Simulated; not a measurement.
# Au (Gold, Fm-3m): thermal expansion from first principles

How much does Au (Gold) expand with temperature?

Experimental results on record:
- volume expansion coefficient 42.8 1e-6/K near room temperature (given in “The thermal expansion of gold: point defect concentrations and pre-melting in a face-centred cubic metal”, 2018, pmc:5884389)

Main program and level: unnamed code; DFT PBEsol, scalar-relativistic, plane waves, PAW.

The database entry behind the starting cell differs from later determinations by our own check (0.1 to 0.3 % short, probably kX units), so it need not match the best structure at ambient conditions.

## 1. Set-up

It takes space group Fm-3m (No. 225, cubic). The conventional cell has a = 4.070 Å, b = 4.070 Å, c = 4.070 Å, α = 90.00°, β = 90.00°, γ = 90.00°. Nearest to Au lie 12 Au at 2.88 Å.

Structure file:

```cif
data_structure
_symmetry_space_group_name_H-M 'Fm-3m'
_symmetry_Int_Tables_number 225
_cell_length_a 4.0700
_cell_length_b 4.0700
_cell_length_c 4.0700
_cell_angle_alpha 90.000
_cell_angle_beta 90.000
_cell_angle_gamma 90.000
_cell_volume 67.42
loop_
_atom_site_label
_atom_site_type_symbol
_atom_site_symmetry_multiplicity
_atom_site_Wyckoff_symbol
_atom_site_fract_x
_atom_site_fract_y
_atom_site_fract_z
_atom_site_occupancy
Au1 Au 4 a 0.00000 0.00000 0.00000 1
```

## 2. A first coarse run

Before spending time, one coarse run tells the gap and the pressure of the starting cell.

input.yaml reads:

```yaml
crystal:
  lattice:
    - [0.0, 2.035, 2.035]
    - [2.035, 0.0, 2.035]
    - [2.035, 2.035, 0.0]
  atoms:
    - { symbol: Au, position: [0.0, 0.0, 0.0] }
kpoints:
  mp_grid: { grid: [8, 8, 8] }
hamiltonian:
  xc: pbesol
scf:
  occupations: { method: gaussian, width: 0.1 }
  lower_state_search: "off"
output:
  forces: true
  stress: true
  eigenvalues: true
```

Launch:

```sh
$ dft run input.yaml --threads 8 --pin off --max-ram 16384MiB --backend cpu --events-out ev --progress --plain --runs-dir out
```

Numbers of over 12 decimals in the logs are rounded to 6 here.

The program printed:

```text
Engine: dft, aarch64-unknown-linux-gnu
Pseudopotentials: kind: paw
Pseudopotential: Au, paw, valence charge 19, recommended cutoff 420 eV (normal), Au.paw
Functional definition: PBEsol
  exchange = pbesol_x
  correlation = pbesol_c
Crystal: 1 atoms, lattice volume = 16.855 Å³
Basis set: ecut = 420 eV, 331 PW (Γ), exchange–correlation on 40×40×40 points (8 copies of the dense FFT grid, shifted against one another)
Bands: 14, of which v1, the nominal top of the filled ones, is band 10 counted from 1 (9 counted from 0)
Symmetry: 48 space group operations
Space group: Fm-3m (ITA 225), of the structure as read, at distance tolerance 2.6e-5 Å
k-points: 29 of 512
Non-local potential: Au, projectors of the file, l = 0: 3, l = 1: 2, l = 2: 2, l = 3: 1
PAW form: soft (Blöchl's): semilocal exchange-correlation on the pseudo side does not see the compensation charge
PAW frozen core: Au, regenerated for the run's functional, and the local potential with it (the file was generated under x = pbe(κ = 0.804, μ = 0.219515), c = pbe(β = 0.066725))
PAW one-centre angular grid: Au, 590 points (default); XC on 64 Gauss nodes
Initial density: superposition of atomic densities (neutral atoms: chi_scale 0, normalization atom), corrected by the library's trained network
Initial wavefunctions: pseudopotential atomic-orbital guess
Functional: x = pbesol(κ = 0.804, μ = 0.123457), c = pbesol(β = 0.046)
SCF iter   1: F=—  HF=-13007.060177 eV  |F-HF|=—  |Δ(HF+E_count)|=         —  Δρ=5.62e-3  dr2=4.55e-3  ethr=1.77e-3  ⟨swp⟩=4.7  Hψ=2042  notcnv=0
preconditioner: auto → none  [insulator: Δε(μ)=0.250 eV  Ē_g=16.097 eV  σ=0.100 eV  W_gap=0.84  n_scr=8 (ndim 8)  ℏωp=30.0 eV  f_vac=0.000  D(μ)=0.64/eV (n_scr^D=0)  ε∞_Penn≈4.5]
SCF iter   2: F=—  HF=-13007.058989 eV  |F-HF|=—  |Δ(HF+E_count)|=   1.19e-3  Δρ=1.94e-3  dr2=2.83e-4  ethr=2.39e-5  ⟨swp⟩=2.3  Hψ=775  notcnv=0
SCF iter   3: F=—  HF=-13007.058913 eV  |F-HF|=—  |Δ(HF+E_count)|=   7.57e-5  Δρ=8.57e-4  dr2=2.48e-5  ethr=1.49e-6  ⟨swp⟩=2.3  Hψ=608  notcnv=0
SCF iter   4: F=—  HF=-13007.058923 eV  |F-HF|=—  |Δ(HF+E_count)|=   9.37e-6  Δρ=7.26e-5  dr2=1.26e-7  ethr=1.30e-7  ⟨swp⟩=3.0  Hψ=585  notcnv=0
iter 5 did not close the SCF: its close was put off for the readings that it lacked (scf_convergence_deferred on its scf_iter line)
SCF iter   5: F=-13007.058923 eV  HF=-13007.058923 eV  |F-HF|=1.24e-9  |Δ(HF+E_count)|=   2.86e-7  Δρ=7.16e-6  dr2=1.30e-9  ethr=6.65e-10  ⟨swp⟩=2.4  Hψ=538  notcnv=0
SCF iter   6: F=-13007.058923 eV  HF=-13007.058923 eV  |F-HF|=3.64e-12  |Δ(HF+E_count)|=   1.66e-9  Δρ=6.97e-7  dr2=1.16e-11  ethr=6.84e-12  ⟨swp⟩=2.0  Hψ=1311  notcnv=0
SCF 1 converged in 6 iterations: F = -13007.058923 eV  dr2 = 1.16e-11
  greatest PAW one-centre occupation: 1.001 electrons in one spin orbital (limit 2), on the Au atom at site 0 (counted from 0), in its partial waves of l = 0
SCF converged after 6 iterations
Free energy (F): -13007.058923 eV
Harris-Foulkes:  -13007.058923 eV  (|F-HF|=3.64e-12)
Internal energy: -13007.055748 eV  (E = F + TS)
E sigma→0 (E₀):  -13007.057335 eV
Entropy (-TS):   -0.003176 eV (-3.176 meV/atom)
Fermi energy:    20.716389 eV
--- Per-component energies (eV) ---
  E_band       = -205.151211
  E_kinetic    = 605.058263
  E_local      = -1689.884831  (includes V_loc(G=0)·N_el)
  E_nonlocal   = 77.653172
  E_hartree    = 720.255194
  E_xc         = -226.761993
  E_vxc        = -274.848051  (∫ρ·V_xc dr)
  E_paw        = -9565.755251  (= ΣΔE_a)
  E_vpaw       = -363.641530  (= ΣTr[D̂ρ^β])
  E_aug_tail   = 0.001451  (compensation charges beyond the density's cutoff)
  E_ewald      = -2927.931232
  E_core_change = 0.309479  (= ΣΔE_core)
  E_smearing   = -0.003176  (= −TS)
  E_closure    = -0.000000  (closes the sum)
  Σ components = -13007.058923   (vs F -13007.058923, Δ=0.00e0)
--- Forces (eV/Å), atoms counted from 1 ---
  atom   1  Au     0.00000000     0.00000000     0.00000000
  max |Σ_I F_I| component: 9.04e-32 eV/Å
--- Stress (GPa, compression-positive) ---
        2.735410       0.000000      -0.000000
        0.000000       2.735410      -0.000000
       -0.000000       0.000000       2.735410
  P = ⅓ Tr σ = 2.7354 GPa (27.354 kbar)
--- Band table (eV; the first three rows and the last of 29) ---
  k-point 0: bands = [... 6 lower, 16.0241, 16.0241, 17.5912, 17.5912, 35.1556, 39.2165, 39.2165, 39.2165]
  k-point 1: bands = [... 6 lower, 16.1927, 16.1927, 17.5300, 17.5300, 35.6475, 36.6712, 39.8516, 39.8516]
  k-point 2: bands = [... 6 lower, 16.3116, 16.3116, 17.7565, 17.7565, 31.9601, 36.2522, 40.7618, 40.7618]
  k-point 28: bands = [... 6 lower, 15.5303, 17.4227, 19.1562, 25.5125, 27.0582, 27.0582, 30.2266, 43.3144]
```

The job ended after 0.3 s (8 threads of Arm Neoverse V1, shared host; peak memory 0.26 GiB).

This step gave:

```yaml
pressure: 2.735 GPa
volume_per_atom: 16.85 Å³/atom
gap_on_the_k_mesh: 0 eV
```

The start is under 2.7 GPa at this level and looks like a metal on this mesh.

## 3. Relaxation

Phonons are second derivatives about a minimum, so cell and atoms are relaxed first, inside the symmetry of the start.

input.yaml, the sections that differ from step 2:

```yaml
kpoints:
  mp_grid: { grid: [18, 18, 18] }
output:
  forces: true
  stress: true
  eigenvalues: true
  write_density: true
  write_potential: true
  elf: true
  volumetric_format: npy
relax:
  adjacent_minimum: "off"
  f_tol: 0.005
  max_steps: 80
  cell: { stress_tol: 0.05 }
# crystal, hamiltonian, scf: as in step 2
```

The program printed:

```text
[...]
Crystal: 1 atoms, lattice volume = 16.855 Å³
Basis set: ecut = 420 eV, 331 PW (Γ), exchange–correlation on 40×40×40 points (8 copies of the dense FFT grid, shifted against one another)
Bands: 14, of which v1, the nominal top of the filled ones, is band 10 counted from 1 (9 counted from 0)
Symmetry: 48 space group operations
[...]
k-points: 195 of 5832
[...]
SCF iter   1: F=—  HF=-13007.101267 eV  |F-HF|=—  |Δ(HF+E_count)|=         —  Δρ=6.09e-3  dr2=5.67e-3  ethr=1.77e-3  ⟨swp⟩=4.7  Hψ=13709  notcnv=0
[...]
SCF iter   6: F=-13007.099657 eV  HF=-13007.099657 eV  |F-HF|=6.00e-11  |Δ(HF+E_count)|=  6.38e-10  Δρ=7.43e-7  dr2=7.97e-11  ethr=1.81e-11  ⟨swp⟩=5.3  Hψ=13774  notcnv=0
SCF 1 converged in 6 iterations: F = -13007.099657 eV  dr2 = 7.97e-11
[...]
relax step   1: F+E_penalty+E_count = -13007.09965658 eV  Δ(F+E_penalty+E_count) = +0.000e0 eV  max|allowed force component| = 0.000e0 eV/Å  Δτ_max = 0.0000 Å  P = +1.815 GPa  Ω = 16.855 Å³  (6 SCF iters, dr2 threshold 1.00e-7 eV, accepted)
Crystal: 1 atoms, lattice volume = 17.342 Å³
[...]
iter 1 solved again at ethr=2.90e-6 eV; its pass at ethr=3.10e-3 eV (dr2=5.50e-4 eV) is discarded
[...]
SCF iter   5: F=-13007.097399 eV  HF=-13007.097399 eV  |F-HF|=8.75e-10  |Δ(HF+E_count)|=   4.67e-8  Δρ=1.31e-5  dr2=1.11e-8  ethr=5.26e-10  ⟨swp⟩=7.1  Hψ=14047  notcnv=0
SCF 2 converged in 5 iterations: F = -13007.097399 eV  dr2 = 1.11e-8
relax step   2: F+E_penalty+E_count = -13007.09739874 eV  Δ(F+E_penalty+E_count) = +2.258e-3 eV  max|allowed force component| = 0.000e0 eV/Å  Δτ_max = 0.0000 Å  P = -3.052 GPa  Ω = 17.342 Å³  energy of the carried Pulay correction = -1.417e-4 eV  (5 SCF iters, dr2 threshold 1.00e-7 eV, rejected (line search))
Crystal: 1 atoms, lattice volume = 17.033 Å³
[...]
SCF iter   7: F=-13007.100561 eV  HF=-13007.100561 eV  |F-HF|=0.00e0  |Δ(HF+E_count)|=    0.00e0  Δρ=1.92e-8  dr2=3.99e-14  ethr=1.00e-12  ⟨swp⟩=4.5  Hψ=9291  notcnv=0
SCF 3 converged in 7 iterations: F = -13007.100561 eV  dr2 = 3.99e-14
relax step   3: F+E_penalty+E_count = -13007.10056117 eV  Δ(F+E_penalty+E_count) = -9.046e-4 eV  max|allowed force component| = 0.000e0 eV/Å  Δτ_max = 0.0000 Å  P = -0.076 GPa  Ω = 17.033 Å³  energy of the carried Pulay correction = -5.236e-5 eV  (7 SCF iters, accepted)
[...]
relax step   4: F+E_penalty+E_count = -13007.10056510 eV  Δ(F+E_penalty+E_count) = -3.930e-6 eV  max|allowed force component| = 0.000e0 eV/Å  Δτ_max = 0.0000 Å  P = +0.001 GPa  Ω = 17.026 Å³  energy of the carried Pulay correction = -5.018e-5 eV  (2 SCF iters, dr2 threshold 1.44e-8 eV, accepted)
[...]
SCF iter   4: F=-13007.100617 eV  HF=-13007.100617 eV  |F-HF|=1.09e-11  |Δ(HF+E_count)|=  1.96e-10  Δρ=2.12e-7  dr2=3.41e-12  ethr=1.00e-12  ⟨swp⟩=4.4  Hψ=12099  notcnv=0
SCF 5 converged in 4 iterations: F = -13007.100617 eV  dr2 = 3.41e-12
relax step   5: F+E_penalty+E_count = -13007.10061661 eV  Δ(F+E_penalty+E_count) = -5.151e-5 eV  max|allowed force component| = 0.000e0 eV/Å  Δτ_max = 0.0000 Å  P = -0.002 GPa  Ω = 17.026 Å³  stress off target by 2.12e-3 GPa  SCF on the basis re-selected at this cell (its energy is not comparable with the rows above)  (4 SCF iters)
basis re-selected at this cell: Δ(F+E_penalty+E_count) = -5.151e-5 eV, ΔP = -0.003 GPa vs the last step (what re-selecting the basis moved, of the pressure what is left beyond the Pulay correction that the steps carried, after the strain that the cell walked since its last selection, with what the two solves' SCF thresholds leave and, on support functions, any second-order correction that the steps lacked; it is no measure of the basis error at this ecutwfc). This SCF's stress stands 2.12e-3 GPa from its target on what of the cell is left free (relax.cell.stress_tol is 5.00e-2 GPa) and its largest allowed force component is 0.00e0 eV/Å (relax.f_tol is 5.00e-3 eV/Å): [rest of the remark cut]
SCF converged after 4 iterations
Free energy (F): -13007.100617 eV
[...]
Internal energy: -13007.099177 eV  (E = F + TS)
E sigma→0 (E₀):  -13007.099897 eV
Entropy (-TS):   -0.001439 eV (-1.439 meV/atom)
Fermi energy:    20.450518 eV
[...]
--- Stress (GPa, compression-positive) ---
       -0.002116      -0.000000       0.000000
       -0.000000      -0.002116       0.000000
       -0.000000      -0.000000      -0.002116
  P = ⅓ Tr σ = -0.0021 GPa (-0.021 kbar)
--- Band table (eV; the first three rows and the last of 195) ---
  k-point 0: bands = [... 6 lower, 15.7914, 15.7914, 17.3297, 17.3297, 34.8891, 38.8917, 38.8917, 38.8917]
  k-point 1: bands = [... 6 lower, 15.8292, 15.8292, 17.3122, 17.3122, 35.0183, 38.1855, 39.0212, 39.0212]
  k-point 2: bands = [... 6 lower, 15.9280, 15.9280, 17.2764, 17.2764, 35.3151, 36.7210, 39.3881, 39.3881]
  k-point 194: bands = [... 6 lower, 15.6750, 17.2263, 18.8665, 25.1980, 26.0445, 27.4089, 29.8873, 42.3385]
--- Relaxed structure (4 steps of the walk, 3 accepted, 1 SCFs on fresh bases) ---
  F+E_penalty+E_count = -13007.10061661 eV   max|allowed force component| = 0.000e0 eV/Å   (the final SCF, on the basis selected at the relaxed cell)
  cell:  # Å, volume = 17.0259 Å³
    - [0, 2.041861, 2.041861]
    - [2.041861, 0, 2.041861]
    - [2.041861, 2.041861, 0]
  atoms:
    - { symbol: Au, position: [0.0, 0.0, 0.0] }
```

The job ended after 2.3 s (8 threads; peak memory 0.34 GiB).

The steps of the relaxation:

| step | energy less that of the first step (eV) | largest force component (eV/Å) | pressure (GPa) | volume (Å³) |
| --- | --- | --- | --- | --- |
| 1 | 0.0000 | 0.0000 | 1.82 | 16.85 |
| 2 | 0.0023 | 0.0000 | -3.05 | 17.34 |
| 3 | -0.0009 | 0.0000 | -0.08 | 17.03 |
| 4 | -0.0009 | 0.0000 | 0.00 | 17.03 |
| 5* | -0.0010 | 0.0000 | 0.00 | 17.03 |

Relaxation steps marked * repeat the geometry before them on a plane-wave basis chosen anew for their cell, so energy and pressure can jump there. Relaxation step 2 was tried and not accepted.

| conventional cell, symmetrised | before | after | change |
| --- | --- | --- | --- |
| a (Å) | 4.070 | 4.084 | +0.3 % |
| b (Å) | 4.070 | 4.084 | +0.3 % |
| c (Å) | 4.070 | 4.084 | +0.3 % |
| volume (Å³/atom) | 16.85 | 17.03 | +1.0 % |

Final coordinates:

```cif
data_structure
_symmetry_space_group_name_H-M 'P 1'
_symmetry_Int_Tables_number 1
_cell_length_a 2.8876
_cell_length_b 2.8876
_cell_length_c 2.8876
_cell_angle_alpha 60.000
_cell_angle_beta 60.000
_cell_angle_gamma 60.000
_cell_volume 17.03
loop_
_atom_site_label
_atom_site_type_symbol
_atom_site_fract_x
_atom_site_fract_y
_atom_site_fract_z
_atom_site_occupancy
Au1 Au 0.00000 0.00000 0.00000 1
```

Numbers from this step:

```
pressure        : -0.002116 GPa
volume per atom : 17.03 Å³/atom
```

Electrostatic potential energy in the ac plane of the conventional cell at fractional y = 0.000, with atoms of Au within 0.2 Å of it. With pseudopotentials it is smooth inside the atoms' cores, unlike the true potential.

Ten even steps from '0' (-30 eV) to '9' (24 eV), each cell a mean:
```
00269999998400
01479999998620
35789999999864
88998766789988
99997421258999
99985100027999
99983000016999
99984000026999
99986200147999
99998643578999
67899888899876
12589999999742
00279999998510
00169999998300
```
Columns run along a (4.1 Å; values clipped at the 3rd and 97th percentile), rows up along c (4.1 Å), edges of the conventional cell, whose origin can differ from the input's. Atoms in or near the plane, at fractional coordinates: Au at (0.00, 0.00), Au at (0.50, 0.50).

Valence density in the ac plane of the conventional cell at fractional y = 0.000, with atoms of Au within 0.2 Å of it. It is the smooth field of the valence electrons, not physical close to the nuclei.

Values in e/Å³, 14 rows by 14 columns, each cell a mean:
```
12  9  4  1  0  0  0  0  0  0  1  2  6 11
 7  5  2  1  0  0  0  0  0  0  0  1  3  6
 2  2  1  0  0  0  0  0  0  0  0  1  1  2
 1  0  0  0  0  1  1  1  1  1  0  0  0  1
 0  0  0  0  1  2  4  5  3  1  1  0  0  0
 0  0  0  0  2  5  9 10  7  3  1  0  0  0
 0  0  0  1  2  7 12 14 10  5  1  0  0  0
 0  0  0  1  2  6 11 12  9  4  1  0  0  0
 0  0  0  0  1  3  6  7  5  2  1  0  0  0
 0  0  0  0  1  1  2  2  2  1  0  0  0  0
 1  1  1  0  0  0  1  1  0  0  0  0  1  1
 5  3  1  1  0  0  0  0  0  0  0  1  2  4
10  7  3  1  0  0  0  0  0  0  0  2  5  9
14 10  5  1  0  0  0  0  0  0  1  2  7 12
```
Columns run along a (4.1 Å), rows up along c (4.1 Å), edges of the conventional cell, whose origin can differ from the input's. Atoms in or near the plane, at fractional coordinates: Au at (0.00, 0.00), Au at (0.50, 0.50).

ELF in the ac plane of the conventional cell at fractional y = 0.000, with atoms of Au within 0.2 Å of it. It is the smooth field of the valence electrons, not physical close to the nuclei.

Values, 14 rows by 14 columns, each cell a mean:
```
0.68 0.61 0.51 0.36 0.23 0.16 0.13 0.12 0.14 0.19 0.29 0.44 0.56 0.66
0.58 0.53 0.43 0.30 0.21 0.17 0.16 0.16 0.17 0.19 0.25 0.36 0.49 0.56
0.46 0.41 0.32 0.24 0.21 0.21 0.23 0.24 0.23 0.21 0.22 0.27 0.36 0.44
0.30 0.27 0.23 0.21 0.24 0.30 0.36 0.38 0.34 0.27 0.22 0.22 0.25 0.29
0.19 0.19 0.19 0.23 0.32 0.43 0.51 0.53 0.48 0.38 0.27 0.21 0.19 0.19
0.14 0.15 0.19 0.27 0.41 0.53 0.61 0.64 0.58 0.48 0.34 0.23 0.17 0.14
0.11 0.14 0.19 0.30 0.46 0.58 0.68 0.74 0.64 0.53 0.38 0.24 0.16 0.12
0.12 0.14 0.19 0.29 0.44 0.56 0.66 0.68 0.61 0.51 0.36 0.23 0.16 0.13
0.16 0.17 0.19 0.25 0.36 0.49 0.56 0.58 0.53 0.43 0.30 0.21 0.17 0.16
0.24 0.23 0.21 0.22 0.27 0.36 0.44 0.46 0.41 0.32 0.24 0.21 0.21 0.23
0.38 0.34 0.27 0.22 0.22 0.25 0.29 0.30 0.27 0.23 0.21 0.24 0.30 0.36
0.53 0.48 0.38 0.27 0.21 0.19 0.19 0.19 0.19 0.19 0.23 0.32 0.43 0.51
0.64 0.58 0.48 0.34 0.23 0.17 0.14 0.14 0.15 0.19 0.27 0.41 0.53 0.61
0.74 0.64 0.53 0.38 0.24 0.16 0.12 0.11 0.14 0.19 0.30 0.46 0.58 0.68
```
Columns run along a (4.1 Å), rows up along c (4.1 Å), edges of the conventional cell, whose origin can differ from the input's. Atoms in or near the plane, at fractional coordinates: Au at (0.00, 0.00), Au at (0.50, 0.50).

The relaxation ends with a pressure of 0.00 GPa.

## 4. Relaxing to small residual forces and stress

The thresholds are tightened for a last relaxation ahead of the phonons, and where mesh or smearing change with them the cell follows.

input.yaml reads:

```yaml
crystal:
  lattice:
    - [0.0, 2.0418614719, 2.0418614719]
    - [2.0418614719, 0.0, 2.0418614719]
    - [2.0418614719, 2.0418614719, 0.0]
  atoms:
    - { symbol: Au, position: [0.0, 0.0, 0.0] }
kpoints:
  mp_grid: { grid: [20, 20, 20] }
hamiltonian:
  xc: pbesol
scf:
  occupations: { method: methfessel_paxton, width: 0.2 }
  lower_state_search: "off"
output:
  forces: true
  stress: true
  eigenvalues: true
relax:
  adjacent_minimum: "off"
  f_tol: 0.001
  max_steps: 60
  cell: { stress_tol: 0.01 }
```

The program printed:

```text
[...]
Crystal: 1 atoms, lattice volume = 17.026 Å³
Basis set: ecut = 420 eV, 331 PW (Γ), exchange–correlation on 40×40×40 points (8 copies of the dense FFT grid, shifted against one another)
Bands: 14, of which v1, the nominal top of the filled ones, is band 10 counted from 1 (9 counted from 0)
Symmetry: 48 space group operations
[...]
k-points: 256 of 8000
[...]
k-point 2: bands = [... 6 lower, 15.9091, 15.9091, 17.2873, 17.2873, 35.2636, 37.0376, 39.3047, 39.3047]
  k-point 255: bands = [... 6 lower, 15.3131, 17.1721, 18.8714, 25.1786, 26.7452, 26.7452, 29.8828, 42.9579]
--- Relaxed structure (3 steps of the walk, 2 accepted, 1 SCFs on fresh bases) ---
[...]
cell:  # Å, volume = 17.0226 Å³
    - [0, 2.041730, 2.041730]
    - [2.041730, 0, 2.041730]
    - [2.041730, 2.041730, 0]
  atoms:
    - { symbol: Au, position: [0.0, 0.0, 0.0] }
[key lines of the parts left out:]
SCF converged after 3 iterations
Free energy (F): -13007.099826 eV
Fermi energy:    20.447540 eV
P = ⅓ Tr σ = -0.0000 GPa (-0.000 kbar)
```

Elapsed: 2.2 s, on 8 threads; peak memory 0.36 GiB.

Little changed from the start: no atom moved by 0.005 Å and no cell edge by 0.1 %.

This step gave:

```yaml
pressure: -4.90e-5 GPa
volume_per_atom: 17.02 Å³/atom
```

The residual pressure is -4.9e-5 GPa, small enough for phonons.

(Part 1 of 3 ends here.)

[Logs are printed without paths, hosts, clocks, repeated set-up lines and the standing remarks that a program may print on its own settings, such as how far it seeks lower states.]

[Hosts, paths, dates, database ids (printed as entryN), source tags and the programs' standing remarks are cut or masked in the printed files.]

[A step with changed settings may run another functional than the one named; its input shows which.]

[Pressures of single members of a volume series are the stress at the run's cutoff; with an incomplete basis they can lie off −dE/dV of the same runs, and they are not shown converged.]
